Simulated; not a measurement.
**BP (F-43m): P_i (6-fold void), q = −1**

How does the lattice of BP (F-43m) respond to P_i (6-fold void) at charge −1, and which states lie at the filling edge? The model is a cell of 54 host atoms with 1 P put in.

Calculated with an electronic-structure code; plane-wave PAW DFT, r2SCAN; relaxation and single points of a defect supercell at fixed charge in a uniform background.

**1. Set-up**

The cell holds 55 atoms: 27 B and 28 P. Cell: a = 9.623 Å, b = 9.623 Å, c = 9.623 Å, α = 60.0°, β = 60.0°, γ = 60.0°. It derives from BP (space group F-43m). Nearest the centre at fractional (0.792, 0.125, 0.292): P55 at 0.00 Å, P38 at 1.88 Å, B3 at 1.88 Å, B45 at 1.88 Å, P50 at 1.88 Å, P20 at 1.88 Å, B39 at 1.88 Å, P52 at 2.95 Å. The cell carries charge −1.

Coordinates:

```xyz
55
Lattice="0.0000 6.8046 6.8046 6.8046 0.0000 6.8046 6.8046 6.8046 0.0000" Properties=species:S:1:pos:R:3 pbc="T T T"
B     0.0000    0.0000    0.0000
P     3.4023    3.4023    3.4023
B     2.2682    2.2682    0.0000
P     5.6705    5.6705    3.4023
B     4.5364    4.5364    0.0000
P     7.9386    7.9386    3.4023
B     2.2682    0.0000    2.2682
P     5.6705    3.4023    5.6705
B     4.5364    2.2682    2.2682
P     7.9386    5.6705    5.6705
B     6.8046    4.5364    2.2682
P    10.2068    7.9386    5.6705
B     4.5364    0.0000    4.5364
P     7.9386    3.4023    7.9386
B     6.8046    2.2682    4.5364
P    10.2068    5.6705    7.9386
B     9.0727    4.5364    4.5364
P    12.4750    7.9386    7.9386
B     0.0000    2.2682    2.2682
P     3.4023    5.6705    5.6705
B     2.2682    4.5364    2.2682
P     5.6705    7.9386    5.6705
B     4.5364    6.8046    2.2682
P     7.9386   10.2068    5.6705
B     2.2682    2.2682    4.5364
P     5.6705    5.6705    7.9386
B     4.5364    4.5364    4.5364
P     7.9386    7.9386    7.9386
B     6.8046    6.8046    4.5364
P    10.2068   10.2068    7.9386
B     4.5364    2.2682    6.8046
P     7.9386    5.6705   10.2068
B     6.8046    4.5364    6.8046
P    10.2068    7.9386   10.2068
B     9.0727    6.8046    6.8046
P    12.4750   10.2068   10.2068
B     0.0000    4.5364    4.5364
P     3.4023    7.9386    7.9386
B     2.2682    6.8046    4.5364
P     5.6705   10.2068    7.9386
B     4.5364    9.0727    4.5364
P     7.9386   12.4750    7.9386
B     2.2682    4.5364    6.8046
P     5.6705    7.9386   10.2068
B     4.5364    6.8046    6.8046
P     7.9386   10.2068   10.2068
B     6.8046    9.0727    6.8046
P    10.2068   12.4750   10.2068
B     4.5364    4.5364    9.0727
P     7.9386    7.9386   12.4750
B     6.8046    6.8046    9.0727
P    10.2068   10.2068   12.4750
B     9.0727    9.0727    9.0727
P    12.4750   12.4750   12.4750
P     2.8352    7.3716    6.2375
```

Screening for the image-charge correction: ε∞ = 9.31, ε0 = 9.42, computed on the host (DFPT, PBEsol, on the r2SCAN cell), and a cell off the functional's own equilibrium shifts the ionic part.

The cell's shortest repeat is 9.6 Å.

**2. Relaxing the atoms, r2SCAN**

Each atom starts 0.05 Å or so off its site in a random direction: a symmetric start keeps its symmetry, and would miss off-centre moves and Jahn–Teller distortions. Forces are taken on a 2×2×2 shifted mesh. The cell holds 1 electron more than the neutral one, with a uniform background that keeps it neutral on the whole.

qm1.relax/input.yaml reads:

```yaml
crystal:
  lattice:
    - [0.0, 2.26818541, 2.26818541]
    - [2.26818541, 0.0, 2.26818541]
    - [2.26818541, 2.26818541, 0.0]
  atoms:
    - { symbol: B, position: [0.0, 0.0, 0.0] }
    - { symbol: P, position: [0.75, 0.75, 0.75] }
  supercell: [3, 3, 3]
  defects:
    - { interstitial: { symbol: P, position: [0.791667, 0.125, 0.291667] } }
total_charge: -1
basis:
  ecutwfc: 500
  xc_grid: 2
hamiltonian:
  xc: r2scan
  pseudopotentials: { kind: paw, paw: { folder: soft_1 } }
kpoints:
  mp_grid: { grid: [2, 2, 2], shift: [0.5, 0.5, 0.5] }
scf:
  occupations: { method: fixed }
  max_iter: 100
output:
  forces: true
  charged_corrections: { epsilon: 9.31, static_epsilon: 9.42 }
relax:
  f_tol: 0.02
  max_steps: 80
  random_displacement: { amplitude: 0.05, seed: 9549 }
checkpoint:
  write: "../qm1.relax.run"
  compress: false
  write_wavefunctions: true
  write_every: 100000
```

On the command line:

```bash
$ dft run input.yaml --threads 4 --pin off --max-ram 7536MiB --backend cpu --events-out ev --progress --plain --runs-dir out
```

Numbers of over 12 decimals in the logs are rounded to 6 here.

The log of the run:

```text
[... repeated set-up lines and file paths are left out, and long positions are rounded to six places ...]
Engine: dft, x86_64-unknown-linux-gnu
Pseudopotentials: kind: paw
Pseudopotential: B, paw, valence charge 3, recommended cutoff 500 eV (meta_gga), soft_1/B.paw
Pseudopotential: P, paw, valence charge 5, recommended cutoff 500 eV (meta_gga), soft_1/P.paw
Functional definition: r2SCAN
  parameter k0 = 0.174
  parameter k1 = 0.065
  parameter a1 = 4.9479
  exchange = r2scan_x(k0 = k0, k1 = k1, a1 = a1)
  correlation = r2scan_c
Crystal: 55 atoms, lattice volume = 630.129 Å³
Basis set: ecut = 500 eV, 16049 PW (Γ), exchange–correlation on 144×144×144 points (8 copies of the dense FFT grid, shifted against one another)
Bands: 166, of which v1, the nominal top of the filled ones, is band 111 counted from 1 (110 counted from 0)
Symmetry: 1 space group operations
k-points: 4 of 8 (time reversal used)
Non-local potential: B, projectors of the file, l = 0: 2, l = 1: 2, l = 2: 1
Non-local potential: P, projectors of the file, l = 0: 2, l = 1: 2, l = 2: 1
PAW form: soft (Blöchl's): semilocal exchange-correlation on the pseudo side does not see the compensation charge
PAW frozen core: B, regenerated for the run's functional (the file was generated under x = pbe(κ = 0.804, μ = 0.219515), c = pbe(β = 0.066725))
PAW frozen core: P, regenerated for the run's functional (the file was generated under x = pbe(κ = 0.804, μ = 0.219515), c = pbe(β = 0.066725))
PAW one-centre angular grid: B, 302 points (default); XC on 223 of its mesh's 2233 points in the sphere
PAW one-centre angular grid: P, 302 points (default); XC on 160 Gauss nodes
Initial density: superposition of atomic densities (chi_scale 0.1, normalization cell, long waves kept (reshape's long-wave potential 0.02 eV rms))
Initial wavefunctions: pseudopotential atomic-orbital guess
Functional: x = r2scan, c = r2scan; τ floored in thin density (d = 2e-4 eV/Å³)
SCF iter   1: F=—  HF=-25494.993592 eV  |F-HF|=—  |Δ(HF+E_count)|=         —  Δρ=8.64e-2  dr2=5.21e1  dr2_τ=6.18e0  ethr=3.10e-3  ⟨swp⟩=6.8  Hψ=2541  notcnv=0  defer=209
preconditioner: auto → Resta (q_TF=auto, 2.293 Å⁻¹)  ε∞=4.5  [insulator: Δε(μ)=0.086 eV  Ē_g=11.759 eV  n_scr=136 (ndim 8)  ℏωp=22.0 eV  f_vac=0.000  ε∞_Penn≈4.5]
SCF iter   2: F=—  HF=-25485.455436 eV  |F-HF|=—  |Δ(HF+E_count)|=    9.54e0  Δρ=4.21e-2  dr2=1.07e1  dr2_τ=2.58e-1  ethr=3.10e-3  ⟨swp⟩=3.2  Hψ=1180  notcnv=0  defer=207
SCF iter   3: F=—  HF=-25484.449338 eV  |F-HF|=—  |Δ(HF+E_count)|=    1.01e0  Δρ=1.01e-2  dr2=1.05e0  dr2_τ=3.65e-2  ethr=3.10e-3  ⟨swp⟩=4.0  Hψ=1182  notcnv=0  defer=211
SCF iter   4: F=—  HF=-25484.391754 eV  |F-HF|=—  |Δ(HF+E_count)|=   5.76e-2  Δρ=2.78e-3  dr2=1.23e-1  dr2_τ=5.61e-3  ethr=4.71e-4  ⟨swp⟩=4.5  Hψ=1105  notcnv=0  defer=212
SCF iter   5: F=—  HF=-25484.389125 eV  |F-HF|=—  |Δ(HF+E_count)|=   2.63e-3  Δρ=9.14e-4  dr2=3.57e-3  dr2_τ=2.99e-4  ethr=5.53e-5  ⟨swp⟩=4.0  Hψ=714  notcnv=0  defer=212
SCF iter   6: F=—  HF=-25484.390861 eV  |F-HF|=—  |Δ(HF+E_count)|=   1.74e-3  Δρ=2.01e-4  dr2=6.24e-4  dr2_τ=2.29e-5  ethr=1.61e-6  ⟨swp⟩=2.8  Hψ=1415  notcnv=0  defer=212
SCF iter   7: F=—  HF=-25484.390830 eV  |F-HF|=—  |Δ(HF+E_count)|=   3.06e-5  Δρ=6.36e-5  dr2=3.54e-5  dr2_τ=1.36e-6  ethr=2.81e-7  ⟨swp⟩=3.0  Hψ=730  notcnv=0  defer=212
SCF iter   8: F=-25484.390829 eV  HF=-25484.390830 eV  |F-HF|=7.38e-7  |Δ(HF+E_count)|=   1.37e-7  Δρ=1.18e-5  dr2=1.35e-6  dr2_τ=1.09e-7  ethr=4.50e-9  ⟨swp⟩=6.0  Hψ=2369  notcnv=0
SCF 1 converged in 8 iterations: F = -25484.390829 eV  dr2 = 1.35e-6
  greatest PAW one-centre occupation: 0.838 electrons in one spin orbital (limit 2), on the P atom at site 54 (counted from 0), in its partial waves of l = 0
relax step   1: F+E_penalty+E_count = -25484.39082949 eV  Δ(F+E_penalty+E_count) = +0.000e0 eV  max|allowed force component| = 9.513e0 eV/Å  Δτ_max = 0.0000 Å  (8 SCF iters, dr2 threshold 1.00e-5 eV, accepted)
[... the SCF cycles and remarks between the steps are left out from here to the last step ...]
relax step   2: F+E_penalty+E_count = -25487.96265916 eV  Δ(F+E_penalty+E_count) = -3.572e0 eV  max|allowed force component| = 4.153e0 eV/Å  Δτ_max = 0.1530 Å  (5 SCF iters, dr2 threshold 1.00e-4 eV, accepted)
relax step   3: F+E_penalty+E_count = -25489.10113349 eV  Δ(F+E_penalty+E_count) = -1.138e0 eV  max|allowed force component| = 1.258e0 eV/Å  Δτ_max = 0.2000 Å  (5 SCF iters, dr2 threshold 1.00e-4 eV, accepted)
relax step   4: F+E_penalty+E_count = -25489.62595187 eV  Δ(F+E_penalty+E_count) = -5.248e-1 eV  max|allowed force component| = 2.243e0 eV/Å  Δτ_max = 0.2000 Å  (6 SCF iters, dr2 threshold 1.00e-4 eV, accepted)
relax step   5: F+E_penalty+E_count = -25490.15424864 eV  Δ(F+E_penalty+E_count) = -5.283e-1 eV  max|allowed force component| = 1.916e0 eV/Å  Δτ_max = 0.1951 Å  (5 SCF iters, dr2 threshold 1.00e-4 eV, accepted)
relax step   6: F+E_penalty+E_count = -25490.31315538 eV  Δ(F+E_penalty+E_count) = -1.589e-1 eV  max|allowed force component| = 1.736e0 eV/Å  Δτ_max = 0.1499 Å  (5 SCF iters, dr2 threshold 1.00e-4 eV, accepted)
relax step   7: F+E_penalty+E_count = -25490.94034088 eV  Δ(F+E_penalty+E_count) = -6.272e-1 eV  max|allowed force component| = 8.426e-1 eV/Å  Δτ_max = 0.2000 Å  (6 SCF iters, dr2 threshold 1.00e-4 eV, accepted)
relax step   8: F+E_penalty+E_count = -25491.21725574 eV  Δ(F+E_penalty+E_count) = -2.769e-1 eV  max|allowed force component| = 4.136e-1 eV/Å  Δτ_max = 0.2000 Å  (5 SCF iters, dr2 threshold 1.00e-4 eV, accepted)
relax step   9: F+E_penalty+E_count = -25491.23391601 eV  Δ(F+E_penalty+E_count) = -1.666e-2 eV  max|allowed force component| = 4.085e-1 eV/Å  Δτ_max = 0.1176 Å  (4 SCF iters, dr2 threshold 4.03e-5 eV, accepted)
relax step  10: F+E_penalty+E_count = -25491.25772307 eV  Δ(F+E_penalty+E_count) = -2.381e-2 eV  max|allowed force component| = 1.227e-1 eV/Å  Δτ_max = 0.0546 Å  (4 SCF iters, dr2 threshold 4.02e-5 eV, accepted)
relax step  11: F+E_penalty+E_count = -25491.25983346 eV  Δ(F+E_penalty+E_count) = -2.110e-3 eV  max|allowed force component| = 2.892e-2 eV/Å  Δτ_max = 0.0090 Å  (4 SCF iters, dr2 threshold 1.36e-6 eV, accepted)
SCF iter   1: F=—  HF=-25491.260165 eV  |F-HF|=—  |Δ(HF+E_count)|=         —  Δρ=1.39e-4  dr2=1.08e-4  dr2_τ=5.37e-5  ethr=4.28e-7  ⟨swp⟩=5.0  Hψ=1346  notcnv=0  defer=212
SCF iter   2: F=—  HF=-25491.260177 eV  |F-HF|=—  |Δ(HF+E_count)|=   1.27e-5  Δρ=7.66e-5  dr2=2.73e-5  dr2_τ=2.18e-7  ethr=4.88e-8  ⟨swp⟩=2.8  Hψ=1082  notcnv=0  defer=212
SCF iter   3: F=—  HF=-25491.259968 eV  |F-HF|=—  |Δ(HF+E_count)|=   2.10e-4  Δρ=8.24e-6  dr2=2.97e-7  dr2_τ=2.24e-8  ethr=1.23e-8  ⟨swp⟩=2.0  Hψ=808  notcnv=0  defer=212
SCF iter   4: F=-25491.259968 eV  HF=-25491.259968 eV  |F-HF|=3.49e-9  |Δ(HF+E_count)|=   9.98e-8  Δρ=2.13e-6  dr2=2.41e-8  dr2_τ=1.04e-9  ethr=4.50e-11  ⟨swp⟩=6.0  Hψ=2076  notcnv=0
SCF 12 converged in 4 iterations: F = -25491.259968 eV  dr2 = 2.41e-8
relax step  12: F+E_penalty+E_count = -25491.25996780 eV  Δ(F+E_penalty+E_count) = -1.343e-4 eV  max|allowed force component| = 1.081e-2 eV/Å  Δτ_max = 0.0024 Å  (4 SCF iters, accepted)
NSCF: frozen V_eff on 4 k-points
the band table was solved once a step of the walk had ended and its energy, with any forces and stress, was formed, with the checks that follow a solve (3965 applications of the Hamiltonian). They found nothing against the state; [...]
iter 1 solved again at ethr=1.09e-11 eV; its pass at ethr=3.10e-3 eV (dr2=2.42e-8 eV) is discarded
SCF iter   1: F=—  HF=-25491.259968 eV  |F-HF|=—  |Δ(HF+E_count)|=         —  Δρ=2.13e-6  dr2=2.42e-8  dr2_τ=1.04e-9  ethr=1.09e-11  ⟨swp⟩=1.0  Hψ=1844  notcnv=0
SCF iter   2: F=-25491.259968 eV  HF=-25491.259968 eV  |F-HF|=3.78e-9  |Δ(HF+E_count)|=   5.37e-9  Δρ=1.29e-6  dr2=7.14e-9  dr2_τ=9.36e-11  ethr=1.09e-11  ⟨swp⟩=4.0  Hψ=1437  notcnv=0
SCF 13 converged in 2 iterations: F = -25491.259968 eV  dr2 = 7.14e-9
NSCF: frozen V_eff on 4 k-points
the band table was solved once a step of the walk had ended and its energy, with any forces and stress, was formed, with the checks that follow a solve (2465 applications of the Hamiltonian). They found nothing against the state; [...]
SCF converged after 2 iterations
Free energy (F): -25491.259968 eV
Harris-Foulkes:  -25491.259968 eV  (|F-HF|=3.78e-9)
Internal energy: -25491.259968 eV  (E = F + TS)
E sigma→0 (E₀):  -25491.259968 eV
Fermi energy:    10.373798 eV
--- Per-component energies (eV) ---
  E_band       = 590.554787
  E_kinetic    = 3386.154284
  E_local      = -1677.885481  (includes V_loc(G=0)·N_el)
  E_nonlocal   = 1088.213358
  E_hartree    = 492.608876
  E_xc         = -2833.100579
  E_vxc        = -3043.923713  (∫ρ·V_xc dr)
  E_paw        = -18000.288488  (= ΣΔE_a)
  E_vpaw       = -285.916036  (= ΣTr[D̂ρ^β])
  E_aug_tail   = 0.000007  (compensation charges beyond the density's cutoff)
  E_vtau       = 138.694602  (kinetic-family band-sum trace: ∫τ·v_τ [+ j·A + Jᵃ·Aᵃ] dr)
  E_ewald      = -7943.920421
  E_core_change = -3.041523  (= ΣΔE_core)
  E_smearing   = -0.000000  (= −TS)
  E_closure    = 0.000000  (closes the sum)
  E_deformation_potential = -16.632637  (in the stress; not in F)
  Σ components = -25491.259968   (vs F -25491.259968, Δ=0.00e0)
--- Forces (eV/Å), atoms counted from 1 ---
  atom   1  B     -0.00179032    -0.00242208    -0.00127774
  atom   2  P      0.01078754    -0.00134007     0.00436679
  atom   3  B     -0.00321552    -0.00014586    -0.00146990
  [... 16 atoms left out ...]
  atom  20  P      0.00278607     0.00640333    -0.00322042
  [... 1 atom left out ...]
  atom  22  P      0.00062171     0.00251554    -0.00084041
  [... 15 atoms left out ...]
  atom  38  P      0.00390897    -0.00075001    -0.00110919
  atom  39  B     -0.00207699    -0.00818847    -0.00328200
  [... 1 atom left out ...]
  atom  41  B     -0.00346462    -0.00223389     0.00131853
  [... 3 atoms left out ...]
  atom  45  B      0.00131106     0.00397465     0.00312295
  [... 4 atoms left out ...]
  atom  50  P      0.00488861     0.00070028     0.00791561
  [... 1 atom left out ...]
  atom  52  P      0.00154541     0.00034354     0.00091956
  [... 2 atoms left out ...]
  atom  55  P     -0.00724240     0.00143970     0.00077054
  max |Σ_I F_I| component: 2.61e-3 eV/Å
--- Charged-cell corrections in eV (Makov–Payne, q = -1.000 e, ε = 9.420) ---
  F (periodic)     = -25491.259968  (uncorrected; the corrections below are reported, never added to it)
  E_corr1          = +0.257494  (monopole, q²α_M/2εL)
  F Makov-Payne    = -25491.002474  (F + E_corr1; no measured alignment; for a localised charge, not one spread in a band: unchecked)
  no potential alignment in this run, which stands beside a crystal: run the host's input off dft write-host-input, and read the two finished runs by dft place-levels (neither reads a slab, a wire or a sheet, whose cell leaves a vacuum)
--- Band table (eV) ---
  k-point 0: bands = ["-6.9934", "-6.0132", "-5.5248", "-5.2291", [... 158 left out ...] "16.4690", "16.6717", "16.7395", "16.8431"]
  k-point 1: bands = ["-6.7399", "-6.2198", "-5.9278", "-5.5457", [... 158 left out ...] "15.8785", "15.9663", "16.0371", "16.0791"]
  [... further k-points left out ...]
--- Relaxed structure (12 steps of the walk, 12 accepted, 0 SCFs on fresh bases) ---
  F+E_penalty+E_count = -25491.25996780 eV   max|allowed force component| = 1.081e-2 eV/Å
  atoms:
    - { symbol: B, position: [-8.696100861048113e-5, -0.001685, 0.005168] }
    - { symbol: P, position: [0.242200, 0.252669, 0.251640] }
    - { symbol: B, position: [0.008075, -0.004629, 0.337403] }
    [... 16 atoms left out ...]
    - { symbol: P, position: [0.517060, 0.259542, 0.186447] }
    [... 1 atom left out ...]
    - { symbol: P, position: [0.585489, 0.248267, 0.587878] }
    [... 15 atoms left out ...]
    - { symbol: P, position: [0.925843, 0.249692, 0.254872] }
    - { symbol: B, position: [0.690101, -0.034105, 0.356631] }
    [... 1 atom left out ...]
    - { symbol: B, position: [0.669990, -0.002474, 0.671894] }
    [... 3 atoms left out ...]
    - { symbol: B, position: [0.678858, 0.334222, 0.348837] }
    [... 4 atoms left out ...]
    - { symbol: P, position: [0.931515, 0.899946, 0.256609] }
    [... 1 atom left out ...]
    - { symbol: P, position: [0.920831, 0.914363, 0.586504] }
    [... 2 atoms left out ...]
    - { symbol: P, position: [0.709360, 0.184834, 0.261413] }
```

The job ended after 1.8 min (4 threads of Intel Xeon 6975P-C (Granite Rapids), shared host; peak memory 3.1 GiB).

Step by step:

```tsv
step	energy less that of the first step (eV)	largest force component (eV/Å)
1	0.0000	9.5126
2	-3.5718	4.1529
3	-4.7103	1.2583
4	-5.2351	2.2433
5	-5.7634	1.9162
6	-5.9223	1.7357
7	-6.5495	0.8426
8	-6.8264	0.4136
9	-6.8431	0.4085
10	-6.8669	0.1227
11	-6.8690	0.0289
12	-6.8691	0.0108
```

The atoms that moved most (Å, from the sites as typed, ahead of the random displacement, the mean shift of all atoms taken out):

```tsv
atom	dx	dy	dz	length
P20	-0.371	-0.880	-0.389	1.031
P55	0.198	-0.762	-0.156	0.803
B39	-0.077	0.322	-0.076	0.339
B43	-0.078	-0.260	0.097	0.288
B45	0.108	0.192	0.086	0.237
B27	0.106	-0.129	-0.064	0.179
P50	-0.073	0.150	-0.016	0.167
P24	-0.074	-0.088	0.034	0.120
```

The largest force component ends at 0.0108 eV/Å, within the tolerance of 0.02 eV/Å. The energy fell by 6.87 eV, counted from the randomly displaced start.

Neighbours of P55 at the end:

```tsv
atom	distance (Å)
B45	1.844
B39	1.898
P20	1.987
P38	2.421
P50	2.501
B43	2.613
P42	2.737
B3	2.766
```

Among the bonds that opened: P20–B45 1.96 to 3.17 Å.

Among the atoms that came to bonding distance: P20–P2 2.42 Å (from 3.21).

(Continued in part 2 of 2.)

[Logs are printed without paths, hosts, clocks, repeated set-up lines and the standing remarks that a program may print on its own settings, such as how far it seeks lower states.]

[Hosts, paths, dates, database ids (printed as entryN), source tags and the programs' standing remarks are cut or masked in the printed files.]

[A defect's name tells the site on which it was built; relaxed atoms can leave that site.]

[For some hosts the program warned that the k-mesh of the response run may be too coarse for force constants and the static dielectric constant; such warnings are not shown here.]
